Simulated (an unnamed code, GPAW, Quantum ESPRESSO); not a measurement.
# Simulated XPS, UPS and emission spectra of TiTe2

Aim: the valence spectrum of TiTe2 from He I to hard X-rays, and which orbitals make each feature.

From the literature, measured:
- Band energy, bonding Te 5pxy band along Gamma-A, energy below the Fermi level (non-dispersive, spin-orbit split peak): 1.7 eV (angle-resolved photoemission at normal emission, photon energies 11.5-33 eV; cleaved single crystal; weak peak, vanishing in the middle of the final-state energy range; spin-orbit split, but a single approximate energy is given for the pair). “Three-dimensional band structure of layered TiTe2: Photoemission final-state effects”, 2006, arxiv:cond-mat/0604285.

Main program and level: unnamed code, Quantum ESPRESSO 7.5 and GPAW 26.7.0; DFT, PBE, plane-wave PAW, default files, scalar-relativistic, in the first sound run; inputs show where later runs differ.

This is a report of a sequence of runs, with most program output left out.

## Step 1: Set-up

It takes space group P-3m1 (No. 164, trigonal). The conventional cell has a = 3.777 Å, b = 3.777 Å, c = 6.498 Å, α = 90.00°, β = 90.00°, γ = 120.00°. Nearest to Te lie 3 Ti at 2.77 Å. Nearest to Ti lie 6 Te at 2.77 Å. Farther neighbours and most contacts between anions are not listed.

## Step 2: The base run

First the ground state, then the DOS by atom and shell, which the cross sections turn into spectra. The DOS is taken on a denser mesh than the density.

File input.yaml:

```yaml
crystal:
  lattice:
    - [3.777, 0.0, 0.0]
    - [-1.8885, 3.2709779501, 0.0]
    - [0.0, 0.0, 6.498]
  atoms:
    - { symbol: Te, position: [0.3333333333, 0.6666666667, 0.7372] }
    - { symbol: Te, position: [0.6666666667, 0.3333333333, 0.2628] }
    - { symbol: Ti, position: [0.0, 0.0, 0.0] }
kpoints:
  mp_grid: { grid: [12, 12, 4] }
  band_path:
    path:
      - [[0.0, 0.0, 0.0], [0.5, 0.0, 0.0], [0.333333, 0.333333, 0.0], [0.0, 0.0, 0.0], [0.0, 0.0, 0.5], [0.5, 0.0, 0.5], [0.333333, 0.333333, 0.5], [0.0, 0.0, 0.5]]
      - [[0.5, 0.0, 0.5], [0.5, 0.0, 0.0]]
      - [[0.333333, 0.333333, 0.5], [0.333333, 0.333333, 0.0]]
    npoints: 10
scf:
  occupations: { method: fermi_dirac, width: 0.02 }
  n_extra_bands: 10
hamiltonian:
  xc: pbe
  pseudopotentials: { kind: paw }
output:
  forces: true
  stress: true
  dos:
    projected: true
    de: 0.05
    e_range: [-30, 12]
    nscf_kmesh: { grid: [18, 18, 8] }
  fatbands: true
  write_density: true
  write_potential: true
  elf: true
  volumetric_format: npy
```

The run is started by

```bash
> dft run input.yaml --threads 2 --pin off --max-ram 6144MiB --backend cpu --events-out ev --progress --plain --runs-dir out
```

Run time: 20 s. Hardware: 2 threads of Arm Neoverse V1, shared host; peak memory 0.61 GiB.

Numbers from this step:

- free energy: -16461.6759 eV
- energy at zero smearing: -16461.6748 eV
- smearing term TS: 0.002164 eV
- Fermi energy: 10.33 eV
- symmetry operations: 12
- pressure: 0.8827 GPa
- zero of energy: Fermi level
- share of occupied states in no projected shell: 0.0117 of the occupied states in the window
- DOS at the Fermi level: 1.435 states/eV/cell

The electronic bands at the labelled points (eV, zero at the Fermi level; # counts the bands kept):

```
    point     #5     #6     #7     #8     #9   #10   #11   #12
        Γ  -1.71   0.32   0.37   0.37   0.53  1.03  1.03  3.02
  halfway  -2.40  -1.67  -0.69  -0.61   0.16  1.16  1.21  2.88
        M  -2.75  -2.44  -1.78  -1.17  -0.01  1.12  1.45  2.38
  halfway  -2.71  -2.62  -2.32  -2.01   0.75  1.18  1.40  2.35
        K  -3.69  -2.40  -2.38  -2.38   0.95  1.40  1.40  2.03
  halfway  -2.80  -1.97  -1.53  -0.70   0.39  1.27  1.43  2.17
        Γ  -1.71   0.32   0.37   0.37   0.53  1.03  1.03  3.02
  halfway  -1.68  -1.05   0.36   0.36   0.86  0.86  0.92  3.24
        A  -1.64  -1.64   0.36   0.36   0.71  0.71  0.99  3.45
  halfway  -2.21  -1.71  -1.48  -0.62   0.24  1.38  1.54  2.20
        L  -2.44  -2.06  -1.02  -0.65  -0.30  1.11  1.43  2.57
  halfway  -2.65  -2.58  -1.76  -1.36   0.37  1.15  1.30  2.36
        H  -3.73  -3.25  -1.74  -1.74   0.96  0.96  0.96  2.96
  halfway  -2.19  -1.71  -1.60  -1.46   0.62  1.01  1.62  2.21
        A  -1.64  -1.64   0.36   0.36   0.71  0.71  0.99  3.45
jump to L  -2.44  -2.06  -1.02  -0.65  -0.30  1.11  1.43  2.57
  halfway  -2.62  -1.95  -1.71  -0.89  -0.08  1.12  1.44  2.77
        M  -2.75  -2.44  -1.78  -1.17  -0.01  1.12  1.45  2.38
jump to H  -3.73  -3.25  -1.74  -1.74   0.96  0.96  0.96  2.96
  halfway  -3.92  -2.75  -2.04  -2.04   0.95  1.14  1.14  2.48
        K  -3.69  -2.40  -2.38  -2.38   0.95  1.40  1.40  2.03
```

Of the projections kept (Te s, Te p, Ti s, Ti d, not projected), the largest for each band there; the rest of the weight can lie on other orbitals:

```
point         #5         #6         #7         #8         #9        #10        #11        #12
    Γ  Ti d 0.58  Ti d 0.88  Ti d 0.98  Ti d 0.98  Te p 0.98  Te p 0.98  Te p 0.98  Te p 0.58
    M  Te p 0.97  Te p 0.54  Ti d 0.52  Te p 0.97  Ti d 0.79  Ti d 1.00  Ti d 0.90  Ti d 0.52
    K  Te p 0.77  Te p 0.97  Te p 0.76  Te p 0.76  Ti d 0.91  Ti d 0.79  Ti d 0.79  Ti d 0.70
    Γ  Ti d 0.58  Ti d 0.88  Ti d 0.98  Ti d 0.98  Te p 0.98  Te p 0.98  Te p 0.98  Te p 0.58
    A  Ti d 0.61  Ti d 0.61  Ti d 0.98  Ti d 0.98  Te p 0.99  Te p 0.99  Ti d 0.74  Te p 0.61
    L  Te p 0.62  Te p 0.56  Te p 0.94  Te p 0.96  Ti d 0.88  Ti d 1.00  Ti d 0.91  Ti d 0.54
```

The DOS has structure finer than the step of the table below, so its rows give means over 0.5 eV, whole bins alone (the curve runs from -13.9 to 7.28 eV). Peaks (eV: height): total -10.43: 6.74, -1.73: 5.34, 0.47: 3.61, 1.18: 9.54; Te 5p -4.12: 2.84, -2.52: 2.45, -1.82: 3.11, 1.18: 1.67; Ti 3d -1.73: 2.09, 0.47: 2.90, 1.18: 7.68, 2.27: 1.85; Te 5s -10.43: 6.14; Ti 4s -11.93: 0.201, -4.33: 0.262, 5.28: 0.320, 6.88: 0.277.

* holds the states left over by the projection beside any projected weight of its own. DOS against E, zero at the Fermi level; means over each step; values in states/eV/cell:

```
E (eV)    total    Te 5p    Ti 3d    Te 5s    Ti 4s   Ti 4p*
 -13.0        0        0        0        0        0        0
 -12.5   0.0890  0.00103   5.6e-5   0.0569   0.0310   4.2e-5
 -12.0    0.602   0.0194  0.00147    0.406    0.173  0.00114
 -11.5     1.09   0.0535   0.0119    0.841    0.175  0.00439
 -11.0     2.38   0.0959   0.0758     2.05    0.144   0.0118
 -10.5     3.82   0.0739    0.215     3.45   0.0673   0.0173
 -10.0   0.0212   2.2e-4  0.00157   0.0193   5.6e-5   7.5e-5
  -9.5        0        0        0        0        0        0
  -9.0        0        0        0        0        0        0
  -8.5        0        0        0        0        0        0
  -8.0        0        0        0        0        0        0
  -7.5        0        0        0        0        0        0
  -7.0        0        0        0        0        0        0
  -6.5        0        0        0        0        0        0
  -6.0        0        0        0        0        0        0
  -5.5  0.00175  0.00137   1.5e-4   6.1e-5   1.6e-4   6.3e-6
  -5.0    0.669    0.495   0.0710   0.0139   0.0849  0.00384
  -4.5     2.09     1.63    0.201   0.0538    0.191   0.0200
  -4.0     2.87     2.31    0.316   0.0847    0.124   0.0355
  -3.5     1.51     1.14    0.198   0.0726   0.0806   0.0203
  -3.0     2.09     1.59    0.311   0.0681   0.0737   0.0430
  -2.5     3.14     2.26    0.724   0.0499   0.0411   0.0656
  -2.0     4.26     2.68     1.40   0.0718   0.0297   0.0701
  -1.5     3.64     2.37     1.10   0.0731   0.0243   0.0714
  -1.0     2.16     1.56    0.496   0.0378   0.0119   0.0551
  -0.5     1.04    0.640    0.362   0.0131  0.00318   0.0235
   0.0     1.47    0.378     1.02   0.0171  0.00960   0.0433
   0.5     2.64    0.415     2.12   0.0293   0.0213   0.0618
   1.0     4.17    0.790     3.27   0.0237   0.0294   0.0518
   1.5     4.22    0.836     3.26   0.0201   0.0665   0.0393
   2.0     1.34    0.380    0.836   0.0421   0.0135   0.0685
   2.5     3.23     1.17     1.74   0.0718   0.0571    0.195
   3.0     3.06     1.29     1.51   0.0634   0.0375    0.157
   3.5    0.401    0.167    0.200   0.0114  0.00422   0.0182
   4.0   0.0874  0.00916  0.00332  0.00107   0.0235   0.0504
   4.5    0.581   0.0628   0.0264   0.0114    0.135    0.346
   5.0     1.35    0.150   0.0519   0.0271    0.294    0.825
   5.5     1.74    0.153   0.0514   0.0318    0.297     1.20
   6.0     2.10    0.139   0.0465   0.0302    0.252     1.63
   6.5     2.46    0.138   0.0472   0.0442    0.235     2.00
   7.0     2.33    0.121   0.0366   0.0457    0.210     1.92
```

This run's widths, added to any smearing of the DOS itself: Gaussian 0.15 eV, Lorentzian 0.05 eV. Intensity against binding energy, zero at the Fermi level; values in % of the maximum within 13 eV:

```
binding energy (eV)  21.2 eV   60 eV  1253.6 eV  1486.7 eV  8047.8 eV
               -1.0    0.246   0.224      0.163      0.157     0.0903
               -0.5    0.491   0.495      0.292      0.280      0.157
                0.0     14.1    19.4       4.95       4.54       2.19
                0.5     20.6    19.9       12.4       11.9       6.57
                1.0     40.2    29.7       29.9       29.1       16.6
                1.5     64.9    54.8       44.5       43.2       24.6
                2.0     81.7    75.2       51.8       50.1       28.0
                2.5     57.9    42.8       43.1       42.0       23.9
                3.0     35.3    20.3       31.0       30.4       18.0
                3.5     21.7    12.2       20.1       19.7       11.9
                4.0     46.1    21.9       43.1       42.4       25.1
                4.5     30.0    13.5       29.1       28.6       16.9
                5.0     10.5    5.12       9.94       9.77       5.72
                5.5    0.478   0.264      0.453      0.445      0.270
                6.0    0.236   0.143      0.232      0.228      0.145
                6.5    0.154   0.100      0.164      0.162      0.109
                7.0    0.113  0.0786      0.136      0.135     0.0970
                7.5   0.0884  0.0670      0.129      0.128     0.0991
                8.0   0.0735  0.0623      0.139      0.138      0.115
                8.5   0.0656  0.0648      0.171      0.170      0.152
                9.0   0.0654  0.0801      0.252      0.251      0.235
                9.5   0.0829   0.133      0.484      0.483      0.468
               10.0    0.219   0.460       1.79       1.79       1.77
               10.5     10.6    24.4       95.4       95.4       95.3
               11.0     4.29    9.15       47.3       47.3       46.7
               11.5        -    3.32       21.4       21.4       20.8
               12.0        -    1.62       11.2       11.2       10.7
               12.5        -   0.191       1.17       1.17       1.12
               13.0        -  0.0481      0.210      0.210      0.200
               13.5        -  0.0323      0.124      0.124      0.117
```

Maxima picked by a test of local sharpness, so broad peaks and shoulders can be missing; peaks within 0.45 eV of a curve's cut are left out. Valence peaks, by row:

```
photon energy (eV)  binding energy (eV)  height (% of the maximum within 13 eV)  main shell  its share (%)
              21.2                10.45                                   11.17       Ti 3d          73.57
              21.2                 4.15                                   52.53       Te 5p           80.7
              21.2                 1.75                                     100       Ti 3d          53.17
              21.2                  0.1                                   19.78       Ti 3d          73.61
                60                10.45                                   25.95       Ti 3d          55.54
                60                  4.1                                   23.92       Ti 3d          74.15
                60                  1.7                                     100       Ti 3d          93.49
                60                  0.1                                   26.28       Ti 3d          97.16
              1254                10.45                                     100       Te 5s          97.26
              1254                 4.15                                   49.82       Te 5p          91.29
              1254                 2.55                                    43.5       Te 5p          90.94
              1254                 1.75                                   58.63       Te 5p           85.5
              1487                10.45                                     100       Te 5s          97.58
              1487                 4.15                                   49.06       Te 5p          91.95
              1487                 2.55                                   42.46       Te 5p          92.43
              1487                 1.75                                   56.36       Te 5p          88.22
              8048                10.45                                     100       Te 5s          99.01
              8048                 4.15                                   28.99       Te 5p           90.9
              8048                 2.55                                   24.26       Te 5p          94.48
              8048                  1.8                                   31.13       Te 5p          93.25
```

Shapes are the site's partial DOS without matrix elements, which overweights lines from ligand s bands. Table of intensity, Ti L-alpha by emission energy less the core level's binding energy, zero at the Fermi level; read off at these points:

emission energy less the core level's binding energy (eV), intensity, Ti L-alpha (% of the unpolarised maximum) and a bar:
```
   -13.50        0.1 
   -13.00        0.1 
   -12.50        0.2 
   -12.00        0.4 
   -11.50        1.4 
   -11.00        5.6 ##
   -10.50       12.5 ####
   -10.00        1.8 #
    -9.50        0.5 
    -9.00        0.3 
    -8.50        0.3 
    -8.00        0.3 
    -7.50        0.3 
    -7.00        0.4 
    -6.50        0.5 
    -6.00        0.7 
    -5.50        1.3 
    -5.00        6.2 ##
    -4.50       14.5 ####
    -4.00       21.4 ######
    -3.50       16.8 #####
    -3.00       25.5 ########
    -2.50       51.8 ################
    -2.00       89.1 ###########################
    -1.82       99.4 ##############################
    -1.50       72.7 ######################
    -1.00       37.9 ###########
    -0.50       27.6 ########
     0.00       20.7 ######
     0.50        3.0 #
     1.00        1.3
```

Shapes are the site's partial DOS without matrix elements, which overweights lines from ligand s bands. Emission peaks, by row:

```
      line  energy (eV)  height (%)
Ti L-alpha       -10.55       12.93
Ti L-alpha        -4.05       21.54
Ti L-alpha         -1.8         100
```

ELF in the ac plane at fractional y = 0.000, with atoms of Ti within 0.2 Å of it. It is the smooth field of the valence electrons, not physical close to the nuclei.

Ten even steps from '_' (0.01) to '@' (0.65), each cell a mean:
```
--##@@==..::==++==::..**@@**
%%@@##::::++####**==::==%%@@
++==--::++%%@@@@@@##==::--++
....::++%%@@@@@@@@@@%%==....
....==##@@@@@@%%@@@@@@**--..
..::++%%@@@@%%%%%%@@@@##==::
..::==##@@@@%%%%%%@@@@**==::
..::--**%%@@@@@@@@@@%%++--..
__..::==##@@@@@@@@%%##--..__
____..::++**##%%##**==::____
______..::--====----::______
________......::....________
________..::----::::..______
______::==++####**++--..____
____::==##%%@@@@@@%%**--..__
....--**%%@@@@@@@@@@%%++::..
..::==##@@@@%%%%%%@@@@**==::
::::++%%@@@@%%%%%%@@@@##==::
..::==%%@@@@%%%%@@@@@@##--..
__..::**@@@@@@@@@@@@%%==::..
----::--**@@@@@@@@%%++::::--
%%%%**::--**##%%##++::--##%%
==%%@@--..--++++==::..++@@##
__++@@==..::--==--....**%%--
```
Columns run along a (3.8 Å), rows up along c (6.5 Å). Atoms in or near the plane, at fractional coordinates: Ti at (0.00, 0.00).

Valence density in the ac plane at fractional y = 0.000, with atoms of Ti within 0.2 Å of it. It is the smooth field of the valence electrons, not physical close to the nuclei.

Ten steps, logarithmic in the rise over the least value, from '_' (0.02 × 1e0 e/Å³) to '@' (9.90 × 1e0 e/Å³), each cell a mean:
```
@@@@##==::..........::++%%@@
%%##**--::::::::::::::==**%%
++++--::::::::::::::::--==++
::::::::::::::::::::::::::::
....::::::--------::::::....
......::::----------::::....
......::::--------::::......
____....::::----::::::....__
______....::::::::::....____
________..............______
__________..........________
____________......__________
__________........__________
________..............______
______....::::::::....______
____....::::::::::::....____
__......::::------::::......
......::::----------::::....
......::::--------::::::....
::::::::::::----::::::::::::
====--::::::::::::::::::--==
####++--::::::::::::::--**##
@@@@##==::..........::++##@@
@@@@%%==::..........::++%%@@
```
Columns run along a (3.8 Å), rows up along c (6.5 Å). Atoms in or near the plane, at fractional coordinates: Ti at (0.00, 0.00).

Electrostatic potential energy in the ac plane at fractional y = 0.000, with atoms of Ti within 0.2 Å of it. With pseudopotentials it is smooth inside the atoms' cores, unlike the true potential.

Values in eV, 24 rows by 14 columns, each cell a mean:
```
-28 -28 -22  -7   5  10  12  12  12   9   3 -13 -24 -28
-26 -23 -15  -1   7  10  12  12  11   9   6  -5 -18 -24
-15 -11  -3   5   9  10  10  10  10  10   8   3  -5 -12
  2   4   7   9   9   9   8   8   8   9   9   8   6   3
  9   9  10  10   9   7   5   4   6   8  10  10  10   9
 12  12  12  11   9   6   2   1   3   7  10  11  12  12
 13  13  13  12   9   6   2   1   3   7  10  12  13  13
 14  14  13  12  10   8   5   4   6   8  11  13  14  14
 14  14  14  13  12  10   9   8   9  11  12  13  14  14
 14  14  14  14  13  12  11  11  11  12  13  14  14  14
 15  15  14  14  14  13  13  13  13  13  14  14  14  15
 15  15  14  14  14  14  13  13  13  14  14  14  14  15
 15  15  14  14  14  13  13  13  13  14  14  14  14  15
 15  14  14  14  13  12  12  12  12  13  13  14  14  14
 14  14  14  13  12  11   9   9  10  11  12  13  14  14
 14  14  14  12  11   9   6   6   7   9  11  13  14  14
 14  13  13  12  10   6   3   1   4   7  10  12  13  14
 13  13  12  11   9   6   2   0   3   7  10  12  12  13
 10  10  11  11   9   7   4   3   5   8  10  11  11  10
  4   5   8   9   9   9   7   7   8   9  10   9   7   5
 -9  -6   1   7   9  10  10  10  10  10   9   5  -1  -7
-24 -21 -12   1   7  10  11  12  11  10   6  -3 -15 -22
-28 -27 -21  -6   5  10  12  12  11   9   4 -11 -23 -28
-28 -28 -24 -10   4  10  12  12  12   9   2 -15 -26 -28
```
Columns run along a (3.8 Å; values clipped at the 3rd and 97th percentile), rows up along c (6.5 Å). Atoms in or near the plane, at fractional coordinates: Ti at (0.00, 0.00).

The spectra weight each projected shell by its atomic cross section (Dirac–Hartree–Slater) and angular factor, for unpolarised light with the analyser at 54.7° from the beam. Broadening, on top of any smearing of the DOS itself: a Gaussian of 0.15 eV and a Lorentzian of 0.05 eV plus 0 times the binding energy (full widths), Fermi edge at 300 K. Curves are cut 10 eV under the photon energy, above any shell that the free atom's threshold puts out of reach, or at the lower edge of the window: 11.2 eV at 21.2 eV, 13.9 eV at 60 eV, 13.9 eV at 1253.6 eV, 13.9 eV at 1486.7 eV and 13.9 eV at 8047.8 eV. A star in tables and legends marks shells that hold the states left over by the projection (1.2 % of the filled ones), a stand-in for orbitals that the files don't project on. Dipole terms alone, which is rough above 3 keV; no background, satellites or final-state effects.

Share of each shell in the spectrum's area (%), by photon energy:

```
shell  21.2 eV  60 eV  1253.6 eV  1486.7 eV  8047.8 eV
Te 5s      0.5    5.4       34.3       35.0       49.6
Te 5p     61.1   10.3       59.7       60.3       49.1
Ti 4s      0.2    0.7        1.6        1.6        1.2
Ti 3d     38.2   83.5        4.2        3.0        0.1
```

At the Fermi level the DOS is 1.43 states/eV a cell, and on the broadened curves Ti 3d holds 69 % of the total there.

[end of part 1 of 3]

[Logs are printed without paths, hosts, clocks, repeated set-up lines and the standing remarks that a program may print on its own settings, such as how far it seeks lower states.]

[Hosts, paths, dates, database ids (printed as entryN), source tags and the programs' standing remarks are cut or masked in the printed files.]

[Maps of the electrostatic potential energy from the unnamed code leave out the sawtooth potential of an applied field or a dipole correction, so their vacuum need not be flat; work functions include it.]

[Peak lists hold at most the 14 tallest peaks of each spectrum; further lines can be left out.]
